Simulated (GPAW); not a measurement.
## F K ELNES/XANES of CaF2 (Fluorite, Fm-3m) from DFT

What does one-electron theory with a core hole give for the F K edge of CaF2 (Fluorite, Fm-3m)?

Method: X-ray absorption from dipole matrix elements to empty bands, plane-wave PAW PBE, in GPAW 26.7.0.

## Step 1: Starting point

It takes space group Fm-3m (No. 225, cubic). Conventional cell: a = 5.462 Å, b = 5.462 Å, c = 5.462 Å, α = 90.00°, β = 90.00°, γ = 90.00°. Nearest to Ca lie 8 F at 2.37 Å. Nearest to F lie 4 Ca at 2.37 Å. Farther neighbours and most contacts between anions are not listed.

## Step 2: Ground state of the crystal

The ground state comes first: it tells whether the system has a gap, which decides how the excited electron is treated.

File scf.py:

```python
import numpy as np
from ase import Atoms
from ase.parallel import parprint, paropen
from gpaw import GPAW, PW, FermiDirac, Mixer, MixerDif, setup_paths
from gpaw.test import gen
setup_paths.insert(0, '.')
gen('F', name='nch1s', xcname='PBE', corehole=(1, 0, 0), write_xml=True)
from gpaw.mpi import world
world.barrier()

atoms = Atoms('CaF2',
    cell=[[0, 2.731, 2.731],
     [2.731, 0, 2.731],
     [2.731, 2.731, 0]],
    scaled_positions=[[0, 0, 0],
     [0.75, 0.75, 0.75],
     [0.25, 0.25, 0.25]],
    pbc=True)
atoms.calc = calc = GPAW(legacy_gpaw=True, mode=PW(500, force_complex_dtype=True), xc='PBE', setups={1: 'nch1s'},
    kpts={'size': (8, 8, 8), 'gamma': True}, occupations=FermiDirac(0.05),
    charge=0, mixer=Mixer(0.1, 5, 50), maxiter=150,
    convergence={'density': 0.0001, 'eigenstates': 1e-6}, txt='scf.txt')
energy = atoms.get_potential_energy() + calc.get_reference_energy()
ef = calc.get_fermi_level()
out = dict(energy=energy, fermi=ef, forces=atoms.get_forces().tolist())
parprint(f'all-electron energy {energy:.4f} eV, Fermi level {ef:.4f} eV')
ev = np.array([[calc.get_eigenvalues(k, s) for k in range(len(calc.get_ibz_k_points()))] for s in range(calc.get_number_of_spins())])
out['homo'], out['lumo'], out['counts'] = ev[ev < ef].max(), ev[ev > ef].min(), sorted(set((ev < ef).sum((0, 2)).tolist()))
out['filled'] = (ev[:, 0] < ef).sum(1).tolist()
import json
with paropen('out.json', 'w') as f:
    json.dump(out, f)
```

Started as:

```console
OMP_NUM_THREADS=1 mpirun -n 4 gpaw python scf.py
```

Numbers of over 12 decimals in the logs are rounded to 6 here.

Log:

```text
Input parameters:
  convergence: {density: 0.0001,
                eigenstates: 1e-06}
  kpts: {gamma: True,
         size: (8, 8, 8)}
  maxiter: 150
  mixer: {backend: pulay,
          beta: 0.1,
          method: separate,
          nmaxold: 5,
          weight: 50}
  mode: {ecut: 500.0,
         force_complex_dtype: True,
         name: pw}
  occupations: {fixmagmom: False,
                name: fermi-dirac,
                width: 0.05}
  setups: {1: nch1s}
  xc: PBE

Initialize ...

[... PAW data sets ...]

Reference energy: -23939.030944  # eV

Spin-paired calculation

[... convergence settings ...]
Symmetries present (total): 24
  [... symmetry matrices ...]

512 k-points: 8 x 8 x 8 Monkhorst-Pack grid + [1/16,1/16,1/16]
29 k-points in the irreducible part of the Brillouin zone
       k-points in crystal coordinates                weights
   0:     0.00000000    0.00000000    0.00000000          1/512
   1:     0.12500000    0.12500000    0.00000000          6/512
   2:     0.12500000    0.12500000    0.12500000          8/512
   3:     0.25000000    0.12500000    0.12500000         12/512
   4:     0.25000000    0.25000000    0.00000000          6/512
   5:     0.25000000    0.25000000    0.12500000         24/512
   6:     0.25000000    0.25000000    0.25000000          8/512
   7:     0.37500000    0.25000000   -0.37500000         24/512
   8:     0.37500000    0.25000000    0.12500000         24/512
   9:     0.37500000    0.25000000    0.25000000         24/512
          ...
  28:     0.50000000    0.50000000    0.50000000          4/512

Wave functions: Plane wave expansion
  Cutoff energy: 500.000 eV
  Number of coefficients (min, max): 1007, 1056
  Pulay-stress correction: 0.000000 eV/Ang^3 (de/decut=0.000000)
  Using FFTW library
  Wavefunction extrapolation:
    Improved wavefunction reuse through dual PAW basis

Occupation numbers: Fermi-Dirac:
  width: 0.0500  # eV

Eigensolver
   Davidson(niter=2)

Densities:
  Coarse grid: 20*20*20 grid
  Fine grid: 40*40*40 grid
  Total Charge: 0.000000

Density mixing:
  Method: separate
  Backend: pulay
  Linear mixing parameter: 0.1
  old densities: 5
  Width of damping distribution: 1.1
  Damping of long wavelength oscillations: 50

[... Hamiltonian set-up ...]
Number of atoms: 3
Number of atomic orbitals: 13
Number of bands in calculation: 13
Number of valence electrons: 24
Bands to converge: occupied

... initialized

Initializing position-dependent things.

Density initialized from atomic densities
Creating initial wave functions:
  13 bands from LCAO basis set

                    F

           F

       Ca

Atomic positions and initial magnetic moments

Positions:
   0 Ca     0.000000    0.000000    0.000000    ( 0.0000,  0.0000,  0.0000)
   1 F      4.096500    4.096500    4.096500    ( 0.0000,  0.0000,  0.0000)
   2 F      1.365500    1.365500    1.365500    ( 0.0000,  0.0000,  0.0000)

Unit cell:
           periodic     x           y           z      points  spacing
  1. axis:    yes    0.000000    2.731000    2.731000    20     0.1577
  2. axis:    yes    2.731000    0.000000    2.731000    20     0.1577
  3. axis:    yes    2.731000    2.731000    0.000000    20     0.1577

  Lengths:   3.862217   3.862217   3.862217
  Angles:   60.000000  60.000000  60.000000

Effective grid spacing dv^(1/3) = 0.1720

iter:   1   -17.840826
iter:   2   -17.432929   -0.89  -1.18
iter:   3   -17.050191   -0.55  -1.28
iter:   4   -17.246867   -0.81  -1.49
iter:   5   -17.112534   -1.38  -1.75
iter:   6   -17.114256   -2.47  -2.59
iter:   7   -17.115826c  -3.14  -2.83
iter:   8   -17.114340c  -3.39  -2.69
iter:   9   -17.114324c  -4.15  -3.23
iter:  10   -17.114330c  -5.92  -3.51
iter:  11   -17.114392c  -4.08  -3.52
iter:  12   -17.114330c  -5.30  -3.45
iter:  13   -17.114356c  -5.48  -3.88
iter:  14   -17.114322c  -4.95  -3.61
iter:  15   -17.114326c  -7.22c -4.11c

Converged after 15 iterations.

Dipole moment: (-0.000000, -0.000000, -0.000000) |e|*Ang

Energy contributions relative to reference atoms: (reference = -23939.030944)

Kinetic:        +20.362000
Potential:      -18.568307
External:        +0.000000
XC:             -18.787151
Entropy (-ST):   -0.000000
Local:           -0.120868
SIC:             +0.000000
--------------------------
Free energy:    -17.114326
Extrapolated:   -17.114326

Showing only first 2 kpts
 Kpt  Band  Eigenvalues  Occupancy
  0    10      0.71454    2.00000
  0    11      0.71454    2.00000
  0    12      8.24230    0.00000

  1    10      0.72189    2.00000
  1    11      0.72273    2.00000
  1    12      8.77441    0.00000

Fermi level: 3.13287

Gap: 7.285 eV
Transition (v -> c):
  (s=0, k=24, n=11, [0.50, 0.50, 0.00]) -> (s=0, k=0, n=12, [0.00, 0.00, 0.00])
Direct/indirect transitions are different
Direct gap: 7.528 eV
Transition at: (s=0, k=0, n=11, [0.00, 0.00, 0.00])

Forces in eV/Ang:
  0 Ca   -0.00000    0.00000   -0.00000
  1 F     0.00000    0.00000    0.00000
  2 F     0.00000   -0.00000   -0.00000
Scalar-relativistic atomic PBE calculation for F (Fluorine, Z=9)
Core hole in 1s state (1s occupation: 2.0)
300 radial gridpoints.
|------------------------------------------------|
|------------------------------------------------|
[... the atom generator's iteration count ...]

Energy contributions:
-------------------------
Kinetic:      +99.650231
XC:           -10.213739
Potential:   -189.177126
-------------------------
Total:        -99.740635

state      eigenvalue         ekin         rmax
-----------------------------------------------
1s^2.0 :   -24.376589    37.227293        0.114
2s^2.0 :    -1.098729     4.184364        0.764
2p^5.0 :    -0.408283     3.365383        0.707
-----------------------------------------------
(units: Bohr and Hartree)

Generating PAW setup
Kinetic energy of the core from tauc = 74.529793
Cutoffs:
rc(s)=1.200
rc(p)=1.200
rc(d)=1.200
rc(vbar)=1.080
rc(comp)=1.200
rc(nct)=1.200

Kinetic energy of the core states: 74.454586
Charge: 0.0
Core electrons: 2.0
Valence electrons: 7.0
Pseudo-core charge: 0.000368
Shape function alpha=6.944
Pseudo-electron charge 6.025586
state    eigenvalue         norm
--------------------------------
2s(2) :    -1.098729     1.064204
*s    :    -0.098729
2p(5) :    -0.408283     0.779362
*p    :     0.591717
*d    :     0.000000
--------------------------------

Diagonalizing with gridspacing h=0.050

state   all-electron     PAW
-------------------------------
2s:      -1.098729    -1.100423
2p:      -0.408283    -0.410405
*d:                    0.052031
*f:                    0.079032
-------------------------------
all-electron energy -23956.1453 eV, Fermi level 3.1329 eV
```

Wall time 4 s (4 MPI ranks of Intel Xeon 6975P-C (Granite Rapids), shared host); peak memory 0.17 GiB; 15 s of CPU time.

The mesh shows a gap of 7.28 eV, so the hole is first treated in a charged cell, without the excited electron.

## Step 3: Spectrum without a core hole, F atom 2

This cheap baseline ignores the attraction of the hole: it shows the absorber's empty states as they are in the ground state. The data set with a hole of occupation 0 only carries the core orbital.

The absorber has 4 Ca at 2.37 Å (tetrahedral, site symmetry -43m).

File xas.py:

```python
import numpy as np
from ase import Atoms
from ase.parallel import parprint, paropen
from gpaw import GPAW, PW, FermiDirac, Mixer, MixerDif, setup_paths
from gpaw.test import gen
setup_paths.insert(0, '.')
gen('F', name='nch1s', xcname='PBE', corehole=(1, 0, 0), write_xml=True)
from gpaw.mpi import world
world.barrier()

atoms = Atoms('CaF2',
    cell=[[0, 2.731, 2.731],
     [2.731, 0, 2.731],
     [2.731, 2.731, 0]],
    scaled_positions=[[0, 0, 0],
     [0.75, 0.75, 0.75],
     [0.25, 0.25, 0.25]],
    pbc=True)
atoms.calc = calc = GPAW(legacy_gpaw=True, mode=PW(500, force_complex_dtype=True), xc='PBE', setups={1: 'nch1s'},
    kpts={'size': (8, 8, 8), 'gamma': True}, occupations=FermiDirac(0.02),
    charge=0, mixer=Mixer(0.1, 5, 50), maxiter=150,
    convergence={'density': 0.0001, 'eigenstates': 1e-6}, txt='scf.txt')
energy = atoms.get_potential_energy() + calc.get_reference_energy()
ef = calc.get_fermi_level()
out = dict(energy=energy, fermi=ef, forces=atoms.get_forces().tolist())
parprint(f'all-electron energy {energy:.4f} eV, Fermi level {ef:.4f} eV')
ev = np.array([[calc.get_eigenvalues(k, s) for k in range(len(calc.get_ibz_k_points()))] for s in range(calc.get_number_of_spins())])
out['homo'], out['lumo'], out['counts'] = ev[ev < ef].max(), ev[ev > ef].min(), sorted(set((ev < ef).sum((0, 2)).tolist()))
out['filled'] = (ev[:, 0] < ef).sum(1).tolist()

from ase.units import Ha
from gpaw.xas import dipole_matrix_elements
nb = int(calc.get_number_of_electrons() / 2) + 28
top = nb
nscf = calc.fixed_density(kpts={'size': (7, 7, 7), 'gamma': True},
    convergence={'eigenstates': 1.0}, txt='nscf.txt')
nscf.diagonalize_full_hamiltonian(nbands=nb)
cell = atoms.cell.array
ops = [cell.T @ U.T @ np.linalg.inv(cell.T) for U in nscf.wfs.kd.symmetry.op_scc]
filled = [12]  # bands filled in the ground state, by spin
E = np.arange(-25, 34, 0.1)
fwhm = np.interp(E, [4, 25], [0.9, 3.5])
Y, X, zero, highest = 0, 0, 1e9, 1e9
for spin in range(nscf.get_number_of_spins()):
    wfs = nscf.wfs
    mine = wfs.bd.get_slice()  # this rank's bands
    A = dipole_matrix_elements(wfs.setups[1])
    eps = np.zeros((wfs.kd.nibzkpts, nb))
    d = np.zeros((3, A.shape[1], wfs.kd.nibzkpts, nb), complex)
    for kpt in wfs.kpt_u:
        if kpt.s == spin and 1 in kpt.P_ani:
            eps[kpt.k, mine] = kpt.eps_n * Ha
            d[:, :, kpt.k, mine] = (kpt.weight * wfs.nspins / 2) ** 0.5 * np.inner(A, kpt.P_ani[1])
    world.sum(eps)
    world.sum(d)
    T = np.einsum('amkn,bmkn->abkn', d, d.conj()).real
    T = sum(np.einsum('ai,ijkn,bj->abkn', R, T, R) for R in ops) / len(ops)
    empty = np.ones_like(eps, bool) & (np.arange(nb) >= filled[spin])
    zero, highest = min(zero, eps[empty].min()), min(highest, eps[:, top - 1].min())
    lines = [(eps, T, empty)] if spin == 0 else lines + [(eps, T, empty)]
for eps, T, empty in lines:
    f = np.einsum('aakn->akn', T).reshape(3, -1)
    x = eps.ravel() - zero
    w = np.interp(x, E, fwhm) / 2.35482
    g = np.exp(-0.5 * ((E[:, None] - x) / w) ** 2) / (w * (2 * np.pi) ** 0.5)
    Y = Y + (f * empty.ravel()) @ g.T
    X = X + (f * ~empty.ravel()) @ g.T
out.update(E=E.round(2).tolist(), xas=Y.tolist(), xes=X.tolist(), zero=zero, valid=highest - zero, nk=len(eps), nb=nb)
for i in range(0, len(E), 10):
    parprint(f'{E[i]:7.2f}', *(f'{v:10.3e}' for v in Y[:, i]))
import json
with paropen('out.json', 'w') as f:
    json.dump(out, f)
```

Started as:

```console
OMP_NUM_THREADS=1 mpirun -n 4 gpaw python xas.py
```

Log:

```text
Input parameters:
  convergence: {density: 0.0001,
                eigenstates: 1e-06}
  kpts: {gamma: True,
         size: (8, 8, 8)}
  maxiter: 150
  mixer: {backend: pulay,
          beta: 0.1,
          method: separate,
          nmaxold: 5,
          weight: 50}
  mode: {ecut: 500.0,
         force_complex_dtype: True,
         name: pw}
  occupations: {fixmagmom: False,
                name: fermi-dirac,
[...]
*p    :     0.591717
*d    :     0.000000
--------------------------------

Diagonalizing with gridspacing h=0.050

state   all-electron     PAW
-------------------------------
2s:      -1.098729    -1.100423
2p:      -0.408283    -0.410405
*d:                    0.052031
*f:                    0.079032
-------------------------------
all-electron energy -23956.1453 eV, Fermi level 3.1329 eV
[...]
32.00  5.616e-05  5.616e-05  5.616e-05
  33.00  5.234e-05  5.234e-05  5.234e-05
[key lines of the parts left out:]
Converged after 15 iterations.
Dipole moment: (-0.000000, -0.000000, -0.000000) |e|*Ang
Free energy:    -17.114326
Fermi level: 3.13287
```

The job ended after 11 s (4 MPI ranks; peak memory 0.3 GiB; 44 s of CPU time).

The F K spectrum, F atom 2, no core hole (energy from the lowest empty level; intensity scaled to a mean of 1 over the first 20 eV):

```csv
E (eV),intensity
-2.0,0.00
-1.5,0.00
-1.0,0.00
-0.5,0.00
0.0,0.02
0.5,0.27
1.0,1.07
1.5,1.28
2.0,0.82
2.5,0.87
3.0,1.49
3.5,2.63
4.0,2.08
4.5,0.83
5.0,0.49
5.5,0.46
6.0,0.45
6.5,0.67
7.0,1.02
7.5,1.19
8.0,1.14
8.5,1.05
9.0,1.05
9.5,1.22
10.0,1.40
10.5,1.41
11.0,1.25
11.5,1.07
12.0,0.92
12.5,0.82
13.0,0.75
13.5,0.74
14.0,0.77
14.5,0.81
15.0,0.84
15.5,0.86
16.0,0.89
16.5,0.94
17.0,1.00
17.5,1.05
18.0,1.07
18.5,1.04
19.0,0.95
19.5,0.85
20.0,0.73
20.5,0.61
21.0,0.51
21.5,0.43
22.0,0.37
22.5,0.34
23.0,0.33
23.5,0.34
24.0,0.37
24.5,0.42
25.0,0.48
25.5,0.55
26.0,0.62
26.5,0.70
27.0,0.79
27.5,0.88
28.0,0.97
28.5,1.06
29.0,1.12
29.5,1.15
30.0,1.16
30.5,1.17
```

Main maxima below 24 eV (height): 1.3 eV (1.36), 3.6 eV (2.71), 7.6 eV (1.19), 10.3 eV (1.43) and 17.9 eV (1.07). A K edge sees empty p states on the absorber.

The same matrix elements for filled bands give the F K emission of F atom 2 (ground-state approximation; energy from the lowest empty level, largest value 1):

```csv
E (eV),emission
-24.00,0.00
-23.25,0.00
-22.50,0.00
-21.75,0.00
-21.00,0.00
-20.25,0.00
-19.50,0.00
-18.75,0.00
-18.00,0.00
-17.25,0.00
-16.50,0.00
-15.75,0.00
-15.00,0.00
-14.25,0.00
-13.50,0.00
-12.75,0.00
-12.00,0.00
-11.25,0.00
-10.50,0.01
-9.75,0.29
-9.00,0.87
-8.25,0.88
-7.50,0.81
-6.75,0.08
-6.00,0.00
-5.25,0.00
-4.50,0.00
-3.75,0.00
-3.00,0.00
-2.25,0.00
-1.50,0.00
-0.75,0.00
0.00,0.00
0.75,0.00
1.50,0.00
2.25,0.00
3.00,0.00
```

Emission maxima: -7.8 eV (1.00).

## Step 4: Reference energy of the supercell

The photon energy needs a difference of total energies, so the cell and mesh of the coming hole run are first run without a hole.

Edit scf.py of step 2 so:

```diff
@@ -10,12 +10,21 @@
 
-atoms = Atoms('CaF2',
-    cell=[[0, 2.731, 2.731],
-     [2.731, 0, 2.731],
-     [2.731, 2.731, 0]],
+atoms = Atoms('Ca4F8',
+    cell=[[0, -5.462, 0],
+     [-5.462, 0, 0],
+     [0, 0, -5.462]],
     scaled_positions=[[0, 0, 0],
+     [0.5, 0, 0.5],
+     [0, 0.5, 0.5],
+     [0.5, 0.5, 0],
+     [0.25, 0.25, 0.25],
+     [0.75, 0.25, 0.75],
+     [0.25, 0.75, 0.75],
+     [0.75, 0.75, 0.25],
      [0.75, 0.75, 0.75],
-     [0.25, 0.25, 0.25]],
+     [0.25, 0.75, 0.25],
+     [0.75, 0.25, 0.25],
+     [0.25, 0.25, 0.75]],
     pbc=True)
-atoms.calc = calc = GPAW(legacy_gpaw=True, mode=PW(500, force_complex_dtype=True), xc='PBE', setups={1: 'nch1s'},
-    kpts={'size': (8, 8, 8), 'gamma': True}, occupations=FermiDirac(0.05),
+atoms.calc = calc = GPAW(legacy_gpaw=True, mode=PW(500, force_complex_dtype=True), xc='PBE', setups={4: 'nch1s'},
+    kpts={'size': (4, 4, 4), 'gamma': True}, occupations=FermiDirac(0.02),
     charge=0, mixer=Mixer(0.1, 5, 50), maxiter=150,
```

Started as:

```console
OMP_NUM_THREADS=1 mpirun -n 4 gpaw python scf.py
```

Log:

```text
Input parameters:
  convergence: {density: 0.0001,
                eigenstates: 1e-06}
  kpts: {gamma: True,
         size: (4, 4, 4)}
  maxiter: 150
  mixer: {backend: pulay,
          beta: 0.1,
          method: separate,
          nmaxold: 5,
          weight: 50}
  mode: {ecut: 500.0,
         force_complex_dtype: True,
         name: pw}
  occupations: {fixmagmom: False,
                name: fermi-dirac,
[...]
--------------------------------
2s(2) :    -1.098729     1.064204
*s    :    -0.098729
2p(5) :    -0.408283     0.779362
*p    :     0.591717
*d    :     0.000000
--------------------------------

Diagonalizing with gridspacing h=0.050

state   all-electron     PAW
-------------------------------
2s:      -1.098729    -1.100423
2p:      -0.408283    -0.410405
*d:                    0.052031
*f:                    0.079032
-------------------------------
all-electron energy -95824.5463 eV, Fermi level 3.1312 eV
[key lines of the parts left out:]
Converged after 15 iterations.
Dipole moment: (0.000000, 0.000000, 0.000000) |e|*Ang
Free energy:    -68.422961
Fermi level: 3.13123
```

Wall time 14 s (4 MPI ranks); peak memory 0.26 GiB; 54 s of CPU time.

Reference energy: -95824.546 eV with the cores included.

[end of part 1 of 2]

[Banner, clock and machine lines of the logs are left out without a mark of their own.]

[Logs are printed without paths, hosts, clocks, repeated set-up lines and the standing remarks that a program may print on its own settings, such as how far it seeks lower states.]

[Hosts, paths, dates, database ids (printed as entryN), source tags and the programs' standing remarks are cut or masked in the printed files.]

[Lists of maxima count a maximum above −3 eV only where it reaches 4 % of the highest in the window and stands out from its surroundings by 2 % of it (1.5 % where it reaches 55 %); shoulders and weaker maxima are passed over, and of the rest the first, up to two pre-edge ones and the few strongest are named.]
